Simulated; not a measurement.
# Electron–phonon scattering in VSe2 (P-3m1)

Question: is the lattice of VSe2 (P-3m1) stable, and if so, what are its coupling constant and resistivity?

Method: DFT PBEsol, scalar-relativistic, plane waves, PAW.

The experiments to compare with:

For VSe2, 1T (commercial single crystal grown by floating zone, 300 K), “Evolution of the Fermi Surface of 1T-VSe2 across a Structural Phase Transition” (2024, pmc:11433139) gives, by synchrotron X-ray diffraction: lattice constant a (in-plane lattice constant a (unit symbol missing in text, angstrom …) 3.354 Å [length unit not printed (angstrom implied); XRD temperature not stated in passage …]; lattice constant c (out-of-plane lattice constant c (unit symbol missing in text …) 6.097 Å [length unit not printed (angstrom implied); XRD temperature not stated in passage …].

For VSe2, 1T trigonal (single crystal grown by chemical vapour transport, 300 K), “Two Phonon Interactions and Charge Density Wave in Single Crystalline VSe2 Probed by Raman Spectroscopy” (2019, arxiv:1912.05802) gives, by micro-Raman, 532 nm: Raman mode (A1g, undistorted phase) about 206 cm⁻¹ [slight V self-intercalation].

For VSe2 (several co-aligned crystals with interlayer V ions; possible Kondo enhancement), “Signatures of the Kondo effect in VSe2” (2017, pmc:5591204) gives, by relaxation calorimetry: Sommerfeld coefficient γ (from high-temperature part of zero-field C/T versus T^2 below 10 K) 28.3 ± 0.2 mJ/(mol K²).

Report form: the programs' logs are mostly left out.

## (1) The starting structure

The structure is trigonal, space group P-3m1 (No. 164). The conventional cell has a = 3.355 Å, b = 3.355 Å, c = 6.134 Å, α = 90.00°, β = 90.00°, γ = 120.00°. Nearest to V lie 6 Se at 2.47 Å. Se has 3 V at 2.47 Å nearest. Farther neighbours and most contacts between anions are not listed.

## (2) Relaxing cell and atoms

Lattice constant and positions set the bands and the force constants, so the cell is relaxed first.

input.yaml reads:

```yaml
crystal:
  lattice:
    - [3.355, 0.0, 0.0]
    - [-1.6775, 2.9055152297, 0.0]
    - [0.0, 0.0, 6.134]
  atoms:
    - { symbol: V, position: [0.0, 0.0, 0.0], spin: 0.59 }
    - { symbol: Se, position: [0.3333333333, 0.6666666667, 0.25] }
    - { symbol: Se, position: [0.6666666667, 0.3333333333, 0.75] }
kpoints:
  mp_grid: { grid: [12, 12, 6] }
hamiltonian:
  xc: pbesol
scf:
  occupations: { method: gaussian, width: 0.1 }
output:
  forces: true
  stress: true
  eigenvalues: true
  populations: true
magnetization:
  spin_polarized: true
relax:
  adjacent_minimum: "off"
  f_tol: 0.005
  max_steps: 80
  cell: { stress_tol: 0.05 }
```

Run with:

```sh
dft run input.yaml --threads 4 --pin off --max-ram 10240MiB --backend cpu --events-out ev --progress --plain --runs-dir out
```

Wall time 33 s (4 threads of Arm Neoverse V2, shared host); peak memory 0.55 GiB; 2.1 min of CPU time.

The steps of the relaxation:

| step | energy less that of the first step (eV) | largest force component (eV/Å) | pressure (GPa) | volume (Å³) |
| --- | --- | --- | --- | --- |
| 1 | 0.0000 | 0.1285 | -1.81 | 59.79 |
| 2 | 0.0160 | 0.5413 | 0.64 | 54.35 |
| 3 | -0.0308 | 0.0123 | -0.36 | 57.55 |
| 4 | -0.0315 | 0.0427 | 0.35 | 57.07 |
| 5 | -0.0317 | 0.0004 | 0.02 | 57.24 |
| 6* | -0.0313 | 0.0006 | 0.02 | 57.24 |

Relaxation steps marked * repeat the geometry before them on a plane-wave basis chosen anew for their cell, so energy and pressure can jump there. Relaxation step 2 was tried and not accepted.

Forces are held to the 12 operations that the run works with; a distortion that breaks them can't arise in this run.

| conventional cell, symmetrised | before | after | change |
| --- | --- | --- | --- |
| a (Å) | 3.355 | 3.278 | -2.3 % |
| b (Å) | 3.355 | 3.278 | -2.3 % |
| c (Å) | 6.134 | 6.152 | +0.3 % |
| volume (Å³/atom) | 19.93 | 19.08 | -4.3 % |

The atoms that moved most (Å, as changes of fractional coordinates times the final cell):

| atom | dx | dy | dz | length |
| --- | --- | --- | --- | --- |
| Se2 | 0.000 | 0.000 | 0.031 | 0.031 |
| Se3 | 0.000 | 0.000 | -0.031 | 0.031 |

The relaxed structure:

```xyz
3
Lattice="3.2776 0.0000 0.0000 -1.6388 2.8385 0.0000 0.0000 0.0000 6.1520" Properties=species:S:1:pos:R:3 pbc="T T T"
V     0.0000    0.0000    0.0000
Se    0.0000    1.8923    1.5692
Se    1.6388    0.9462    4.5828
```

Numbers from this step:

```
magnetization          : 0.2823 μB
absolute magnetization : 0.3508 μB
site moments           : 0.2589, -0.009810, -0.009810 μB
pressure               : 0.01548 GPa
volume per atom        : 19.08 Å³
metallic on mesh       : yes
gap on the k-mesh      : 0 eV
```

The largest force is now 5.8e-4 eV/Å and the largest stress component 0.048 GPa.

## (3) Relaxing tightly for phonons

Residual forces and stress shift phonon frequencies, so the cell is relaxed again, with tight thresholds and the mesh and smearing of this input.

input.yaml, the sections that differ from step 2:

```yaml
crystal:
  lattice:
    - [3.27761083, 0.0, 0.0]
    - [-1.638805415, 2.8384942425, 0.0]
    - [0.0, 0.0, 6.1520037527]
  atoms:
    - { symbol: V, position: [0.0, 0.0, 0.0], spin: 0.28 }
    - { symbol: Se, position: [0.3333333333, 0.6666666667, 0.2550793895] }
    - { symbol: Se, position: [0.6666666667, 0.3333333333, 0.7449206105] }
kpoints:
  mp_grid: { grid: [9, 9, 5] }
scf:
  occupations: { method: gaussian, width: 0.15 }
relax:
  adjacent_minimum: "off"
  f_tol: 0.001
  max_steps: 60
  cell: { stress_tol: 0.01 }
# hamiltonian, output, magnetization: as in step 2
```

Run time: 15 s. Hardware: 4 threads; peak memory 0.47 GiB; 54 s of CPU time.

Little changed from the start: no atom moved by 0.005 Å and no cell edge by 0.1 %.

Numbers from this step:

```yaml
pressure: -0.001293 GPa
volume_per_atom: 19.03 Å³
```

The largest force is now 2.0e-4 eV/Å and the largest stress component 0.0013 GPa, small enough for phonons.

## (4) Lattice stability: q 2×2×1, k 6×6×3

Before any scattering is computed, the phonons show whether the structure is a minimum.

input.yaml reads:

```yaml
crystal:
  lattice:
    - [3.2743718804, 0.0, 0.0]
    - [-1.6371859402, 2.8356892299, 0.0]
    - [0.0, 0.0, 6.1500896803]
  atoms:
    - { symbol: V, position: [0.0, 0.0, 0.0] }
    - { symbol: Se, position: [0.3333333333, 0.6666666667, 0.2553785377] }
    - { symbol: Se, position: [0.6666666667, 0.3333333333, 0.7446214623] }
kpoints:
  mp_grid: { grid: [6, 6, 3] }
hamiltonian:
  xc: pbesol
scf:
  occupations: { method: methfessel_paxton, width: 0.2 }
output:
  eigenvalues: true
phonons:
  method: dfpt
  qmesh: [2, 2, 1]
  temperatures: { t_max: 1000, t_step: 50 }
  qpath:
    path:
      - [[0.0, 0.0, 0.0], [0.5, 0.0, 0.0], [0.33333333, 0.33333333, 0.0], [0.0, 0.0, 0.0], [0.0, 0.0, 0.5], [0.5, 0.0, 0.5], [0.33333333, 0.33333333, 0.5], [0.0, 0.0, 0.5]]
      - [[0.5, 0.0, 0.5], [0.5, 0.0, 0.0]]
      - [[0.33333333, 0.33333333, 0.5], [0.33333333, 0.33333333, 0.0]]
    npoints: 10
```

Elapsed: 14 s, on 4 threads; peak memory 0.56 GiB.

Numbers from this step:

- zero point energy: 0.1011 eV/cell
- share of imaginary modes in the plain interpolation between solved wavevectors: 0
- highest frequency, solved or plainly interpolated: 374.9 cm⁻¹
- Debye temperature (second moment): 357 K

Solved on the 2×2×1 mesh alone; all other wavevectors are interpolated, and an axis with one point has no dispersion of its own. The phonon branches at the labelled points (cm⁻¹):

| point | branch 1 | branch 2 | branch 3 | branch 4 | branch 5 | branch 6 | branch 7 | branch 8 | branch 9 |
| --- | --- | --- | --- | --- | --- | --- | --- | --- | --- |
| Γ | 0 | 0 | 0 | 148 | 148 | 212 | 212 | 218 | 370 |
| halfway | 77 | 97 | 131 | 146 | 171 | 186 | 199 | 250 | 328 |
| M | 128 | 129 | 141 | 157 | 180 | 188 | 208 | 251 | 294 |
| halfway | 126 | 139 | 140 | 164 | 169 | 198 | 218 | 250 | 282 |
| K | 128 | 138 | 138 | 179 | 179 | 182 | 246 | 246 | 260 |
| halfway | 84 | 118 | 135 | 151 | 171 | 180 | 204 | 254 | 317 |
| Γ | 0 | 0 | 0 | 148 | 148 | 212 | 212 | 218 | 370 |
| halfway | 50 | 50 | 65 | 133 | 133 | 203 | 216 | 216 | 372 |
| A | 88 | 88 | 102 | 105 | 105 | 183 | 219 | 219 | 375 |
| halfway | 107 | 112 | 126 | 131 | 169 | 176 | 202 | 245 | 332 |
| L | 129 | 139 | 145 | 152 | 183 | 185 | 196 | 254 | 295 |
| halfway | 125 | 138 | 142 | 169 | 172 | 190 | 217 | 251 | 282 |
| H | 131 | 134 | 134 | 179 | 184 | 184 | 245 | 245 | 260 |
| halfway | 106 | 124 | 126 | 146 | 173 | 175 | 203 | 249 | 320 |
| A | 88 | 88 | 102 | 105 | 105 | 183 | 219 | 219 | 375 |
| jump to L | 129 | 139 | 145 | 152 | 183 | 185 | 196 | 254 | 295 |
| halfway | 130 | 132 | 144 | 152 | 182 | 189 | 200 | 252 | 294 |
| M | 128 | 129 | 141 | 157 | 180 | 188 | 208 | 251 | 294 |
| jump to H | 131 | 134 | 134 | 179 | 184 | 184 | 245 | 245 | 260 |
| halfway | 130 | 136 | 136 | 180 | 181 | 181 | 245 | 245 | 260 |
| K | 128 | 138 | 138 | 179 | 179 | 182 | 246 | 246 | 260 |

Lowest modes at the softest wavevector of the mesh. The modes at q = (0.500, 0.000, 0.000) (shares of kinetic energy by element, %):

| mode | frequency (cm⁻¹) | V % | Se % |
| --- | --- | --- | --- |
| 1 | 128.0 | 26 | 74 |
| 2 | 129.1 | 16 | 84 |
| 3 | 140.7 | 42 | 58 |
| 4 | 157.1 | 0 | 100 |
| 5 | 180.0 | 84 | 16 |
| 6 | 187.5 | 0 | 100 |

Displacements in mode 1 (128.0 cm⁻¹), the largest set to 1, in the home cell:
```
V1   0.65  0.38  0.95
Se2  0.51  0.30  1.00
Se3 -0.51 -0.30 -1.00
```

Displacements in mode 6 (187.5 cm⁻¹), the largest set to 1, in the home cell:
```
V1   0.00  0.00  0.00
Se2 -0.07 -0.04  1.00
Se3 -0.07 -0.04  1.00
```

Among the solved wavevectors the lowest mode, translations apart, is 128 cm⁻¹, so these are real on this k mesh.

## (5) Electron–phonon run: q 2×2×1, k 6×6×3, scattering 8×8×8

The cheapest meshes give a first estimate and the cost of a run.

Edit input.yaml of step 4 so:

```diff
@@ -27 +27,6 @@
     npoints: 10
+  electrical_resistivity:
+    mesh: [8, 8, 8]
+    temperatures: [20.0, 50.0, 77.0, 100.0, 150.0, 200.0, 300.0, 400.0, 600.0, 800.0]
+  superconductivity: { mesh: [8, 8, 8], eliashberg_equations: false }
+  electron_occupations: "off"
```

Elapsed: 44 s, on 4 threads; peak memory 0.68 GiB.

Numbers from this step:

```
resistivity at 300 K                 : 85.99 μΩ cm, mean of the axes
coupling constant λ                  : 0.6216
density of states at the Fermi level : 1.193 states/eV a spin and cell
log mean phonon energy ħω_log        : 20.36 meV
transport coupling constant λ_tr     : 0.9325, 0.9325, 0.6363 (xx, yy, zz)
Drude plasma energy                  : 3.774, 3.774, 2.458 eV (xx, yy, zz)
resistivity times mean free path     : 12.43, 12.43, 24.26 × 10⁻¹⁶ Ω m² (xx, yy, zz)
second-moment phonon energy ħω₂      : 22.53 meV
```

The Eliashberg function α²F has structure finer than the step of the table below, so its rows give means over 1 meV, whole bins alone (the curve runs from 0.182 to 46.3 meV). Peaks (meV: height): α²F 16.9: 0.735, 21.6: 0.632, 22.7: 0.487, 25.2: 0.888, 31.4: 0.924, 36.1: 0.202; α²F tr 16.9: 0.923, 21.6: 0.770, 22.7: 0.796, 25.2: 1.28, 31.4: 1.27, 36.1: 0.247.

The Eliashberg function α²F by phonon energy; means over each step:

| phonon energy (meV) | α²F | α²F tr |
| --- | --- | --- |
| 2 | 6.9e-6 | 0 |
| 3 | 1.1e-4 | 2.3e-5 |
| 4 | 4.3e-4 | 1.7e-4 |
| 5 | 0.00125 | 5.7e-4 |
| 6 | 0.00260 | 0.00140 |
| 7 | 0.00466 | 0.00317 |
| 8 | 0.00769 | 0.00651 |
| 9 | 0.0131 | 0.0136 |
| 10 | 0.0225 | 0.0267 |
| 11 | 0.0370 | 0.0486 |
| 12 | 0.0596 | 0.0852 |
| 13 | 0.0964 | 0.142 |
| 14 | 0.149 | 0.218 |
| 15 | 0.274 | 0.385 |
| 16 | 0.511 | 0.715 |
| 17 | 0.673 | 0.852 |
| 18 | 0.420 | 0.487 |
| 19 | 0.133 | 0.157 |
| 20 | 0.107 | 0.133 |
| 21 | 0.310 | 0.389 |
| 22 | 0.432 | 0.600 |
| 23 | 0.389 | 0.601 |
| 24 | 0.134 | 0.178 |
| 25 | 0.544 | 0.789 |
| 26 | 0.336 | 0.405 |
| 27 | 0.126 | 0.131 |
| 28 | 0.0979 | 0.0916 |
| 29 | 0.115 | 0.141 |
| 30 | 0.189 | 0.348 |
| 31 | 0.496 | 0.776 |
| 32 | 0.224 | 0.327 |
| 33 | 0.0150 | 0.0135 |
| 34 | 0.0505 | 0.0488 |
| 35 | 0.0776 | 0.0856 |
| 36 | 0.165 | 0.200 |
| 37 | 0.136 | 0.166 |
| 38 | 0.0612 | 0.0776 |
| 39 | 0.0440 | 0.0571 |
| 40 | 0.0373 | 0.0491 |
| 41 | 0.0322 | 0.0431 |
| 42 | 0.0303 | 0.0417 |
| 43 | 0.0290 | 0.0408 |
| 44 | 0.0276 | 0.0394 |
| 45 | 0.0321 | 0.0462 |

Resistivity, by row:

| T (K) | ρ_xx (μΩ cm) | ρ_yy | ρ_zz | ρ by Ziman's lowest order, mean | ρ by relaxation times, mean | within 2 % of the coarser mesh |
| --- | --- | --- | --- | --- | --- | --- |
| 20 | 0.01285 | 0.01285 | 0.03505 | 0.04995 | 0.02482 | no |
| 50 | 1.671 | 1.671 | 3.203 | 3.565 | 2.141 | no |
| 77 | 7.079 | 7.079 | 11.93 | 11.34 | 8.03 | no |
| 100 | 13.41 | 13.41 | 21.82 | 19.33 | 14.64 | no |
| 150 | 28.16 | 28.16 | 45.59 | 37.63 | 30.17 | no |
| 200 | 42.55 | 42.55 | 69.71 | 55.96 | 45.64 | no |
| 300 | 70.28 | 70.28 | 117.4 | 92.16 | 76 | no |
| 400 | 97.07 | 97.07 | 164.7 | 127.9 | 105.8 | no |
| 600 | 148.6 | 148.6 | 259.1 | 198.7 | 164.3 | no |
| 800 | 198 | 198 | 353.5 | 269.1 | 221.4 | no |

By its own test the run is not converged in the mesh. λ = 0.622 and 86.0 μΩ cm at 300 K. The run's own test puts 74 % between its two finest meshes on the component of the resistivity at 300 K that moves most, so it is not converged. By the run's own test λ moves by 19 % between its two finest scattering meshes.

## (6) Electron–phonon run: q 3×3×1, k 9×9×4, scattering 12×12×8

The next rung changes the q mesh, which sets the reach of the force constants and couplings; the k mesh of the density and its response; the scattering mesh, which samples the Fermi surface.

input.yaml, the sections that differ from step 5:

```yaml
kpoints:
  mp_grid: { grid: [9, 9, 4] }
phonons:
  method: dfpt
  qmesh: [3, 3, 1]
  temperatures: { t_max: 1000, t_step: 50 }
  qpath:
    path:
      - [[0.0, 0.0, 0.0], [0.5, 0.0, 0.0], [0.33333333, 0.33333333, 0.0], [0.0, 0.0, 0.0], [0.0, 0.0, 0.5], [0.5, 0.0, 0.5], [0.33333333, 0.33333333, 0.5], [0.0, 0.0, 0.5]]
      - [[0.5, 0.0, 0.5], [0.5, 0.0, 0.0]]
      - [[0.33333333, 0.33333333, 0.5], [0.33333333, 0.33333333, 0.0]]
    npoints: 10
  electrical_resistivity:
    mesh: [12, 12, 8]
    temperatures: [20.0, 50.0, 77.0, 100.0, 150.0, 200.0, 300.0, 400.0, 600.0, 800.0]
  superconductivity: { mesh: [12, 12, 8] }
# crystal, hamiltonian, scf, output: as in step 5
```

It took 2 min on 4 threads; peak memory 1 GiB.

Numbers from this step:

- zero point energy: 0.09545 eV/cell
- highest frequency, solved or plainly interpolated: 371.9 cm⁻¹
- Debye temperature (second moment): 345 K
- resistivity at 300 K: 155.2 μΩ cm, mean of the axes
- coupling constant λ: 1.34
- density of states at the Fermi level: 1.257 states/eV a spin and cell
- log mean phonon energy ħω_log: 8.976 meV
- transport coupling constant λ_tr: 2.067, 2.067, 1.29 (xx, yy, zz)
- Drude plasma energy: 4.185, 4.185, 2.339 eV (xx, yy, zz)
- resistivity times mean free path: 10.62, 10.62, 26.69 × 10⁻¹⁶ Ω m² (xx, yy, zz)
- second-moment phonon energy ħω₂: 14.57 meV

By its own test the run is not converged in the mesh. λ = 1.34 and 155 μΩ cm at 300 K, against 0.622 and 86.0 in the run with q 2×2×1, k 6×6×3, scattering 8×8×8 (+115.6 % and +80.5 %). N(E_F) moves by +5.4 % and the coupling-weighted phonon energy by -35.3 %; λ goes as N/ω², which would give +152.0 % if the matrix elements stayed. The run's own test puts 150 % between its two finest meshes on the component of the resistivity at 300 K that moves most, more than that change. By the run's own test λ moves by 29 % between its two finest scattering meshes.

## (7) Electron–phonon run: cutoff 250 eV

Edit input.yaml of step 6 so:

```diff
@@ -10,3 +10,3 @@
 kpoints:
-  mp_grid: { grid: [9, 9, 4] }
+  mp_grid: { grid: [6, 6, 3] }
 hamiltonian:
@@ -17,5 +17,7 @@
   eigenvalues: true
+basis:
+  ecutwfc: 250.0
 phonons:
   method: dfpt
-  qmesh: [3, 3, 1]
+  qmesh: [2, 2, 1]
   temperatures: { t_max: 1000, t_step: 50 }
@@ -28,4 +30,4 @@
   electrical_resistivity:
-    mesh: [12, 12, 8]
+    mesh: [8, 8, 8]
     temperatures: [20.0, 50.0, 77.0, 100.0, 150.0, 200.0, 300.0, 400.0, 600.0, 800.0]
-  superconductivity: { mesh: [12, 12, 8] }
+  electron_occupations: "off"
```

Run time: 31 s. Hardware: 4 threads; peak memory 0.61 GiB; 1.9 min of CPU time.

This step gave:

* zero point energy: 0.09810 eV/cell
* highest frequency, solved or plainly interpolated: 377.5 cm⁻¹
* Debye temperature (second moment): 348 K
* resistivity at 300 K: 107.8 μΩ cm, mean of the axes
* coupling constant λ: 0.7966
* density of states at the Fermi level: 1.237 states/eV a spin and cell
* log mean phonon energy ħω_log: 17.54 meV
* transport coupling constant λ_tr: 1.219, 1.219, 0.7985 (xx, yy, zz)
* Drude plasma energy: 3.788, 3.788, 2.505 eV (xx, yy, zz)
* resistivity times mean free path: 12.19, 12.19, 23.19 × 10⁻¹⁶ Ω m² (xx, yy, zz)
* second-moment phonon energy ħω₂: 19.78 meV, from the broadened α²F curve

Resistivity, by row:

| T (K) | ρ_xx (μΩ cm) | ρ_yy | ρ_zz | ρ by Ziman's lowest order, mean | ρ by relaxation times, mean | within 2 % of the coarser mesh |
| --- | --- | --- | --- | --- | --- | --- |
| 20 | 0.03145 | 0.03145 | 0.06725 | 0.1183 | 0.04946 | no |
| 50 | 3.296 | 3.296 | 5.38 | 6.193 | 3.844 | no |
| 77 | 11.54 | 11.54 | 17.22 | 16.95 | 12.27 | no |
| 100 | 19.97 | 19.97 | 29.4 | 27.2 | 20.78 | no |
| 150 | 38.49 | 38.49 | 57.33 | 49.91 | 39.81 | no |
| 200 | 56.41 | 56.41 | 85.26 | 72.45 | 58.54 | no |
| 300 | 91.3 | 91.3 | 140.7 | 117.2 | 95.51 | no |
| 400 | 125.4 | 125.4 | 196.2 | 161.7 | 132.1 | no |
| 600 | 191.3 | 191.3 | 307.8 | 250.5 | 204.3 | no |
| 800 | 254.2 | 254.2 | 420.8 | 339.3 | 274.9 | no |

By its own test the run is not converged in the mesh. λ = 0.797 and 108 μΩ cm at 300 K, against 0.622 and 86.0 in the run with q 2×2×1, k 6×6×3, scattering 8×8×8 (+28.2 % and +25.4 %). N(E_F) moves by +3.7 % and the coupling-weighted phonon energy by -12.2 %; λ goes as N/ω², which would give +34.5 % if the matrix elements stayed. The run's own test puts 73 % between its two finest meshes on the component of the resistivity at 300 K that moves most, more than that change; on the next coarser mesh the mean ρ changes by +22.3 % between the two runs, against +25.4 % on the finest. By the run's own test λ moves by 16 % between its two finest scattering meshes. A setting like this serves as a test and not for results.

## (8) Coupling and resistivity: q 3×3×2, k 9×9×4, scattering 18×18×8

The next rung changes the q mesh, which sets the reach of the force constants and couplings; the scattering mesh, which samples the Fermi surface.

Edit input.yaml of step 7 so:

```diff
@@ -10,3 +10,3 @@
 kpoints:
-  mp_grid: { grid: [6, 6, 3] }
+  mp_grid: { grid: [9, 9, 4] }
 hamiltonian:
@@ -17,7 +17,5 @@
   eigenvalues: true
-basis:
-  ecutwfc: 250.0
 phonons:
   method: dfpt
-  qmesh: [2, 2, 1]
+  qmesh: [3, 3, 2]
   temperatures: { t_max: 1000, t_step: 50 }
@@ -30,4 +28,4 @@
   electrical_resistivity:
-    mesh: [8, 8, 8]
+    mesh: [18, 18, 8]
     temperatures: [20.0, 50.0, 77.0, 100.0, 150.0, 200.0, 300.0, 400.0, 600.0, 800.0]
-  electron_occupations: "off"
+  superconductivity: { mesh: [18, 18, 8] }
```

Run time: 6.9 min. Hardware: 4 threads; peak memory 3.2 GiB; 26 min of CPU time.

Numbers from this step:

```yaml
zero_point_energy: 0.09491 eV/cell
highest_frequency_solved_or_plainly_interpolated: 366.5 cm⁻¹
debye_temperature_second_moment: 345 K
resistivity_at_300_k: 141.9 μΩ cm, mean of the axes
coupling_constant_lambda: 1.076
density_of_states_at_the_fermi_level: 1.191 states/eV a spin and cell
log_mean_phonon_energy_omega_log: 11.57 meV
transport_coupling_constant_lambda_tr: 1.717, 1.717, 1.08 (xx, yy, zz)
drude_plasma_energy: 3.986, 3.986, 2.354 eV (xx, yy, zz)
resistivity_times_mean_free_path: 11.29, 11.29, 26.54 × 10⁻¹⁶ Ω m² (xx, yy, zz)
second_moment_phonon_energy_omega: 15.89 meV
```

The self-energy step met imaginary modes, so this run fell back to plain Fourier phonons and is not comparable with runs that kept it. By its own test the run is not converged in the mesh. λ = 1.08 and 142 μΩ cm at 300 K, against 1.34 and 155 in the run with q 3×3×1, k 9×9×4, scattering 12×12×8 (-19.7 % and -8.6 %). The run's own test puts 11 % between its two finest meshes on the component of the resistivity at 300 K that moves most, more than that change.

(Part 1 of 2 ends here.)

[Logs are printed without paths, hosts, clocks, repeated set-up lines and the standing remarks that a program may print on its own settings, such as how far it seeks lower states.]

[Hosts, paths, dates, database ids (printed as entryN), source tags and the programs' standing remarks are cut or masked in the printed files.]
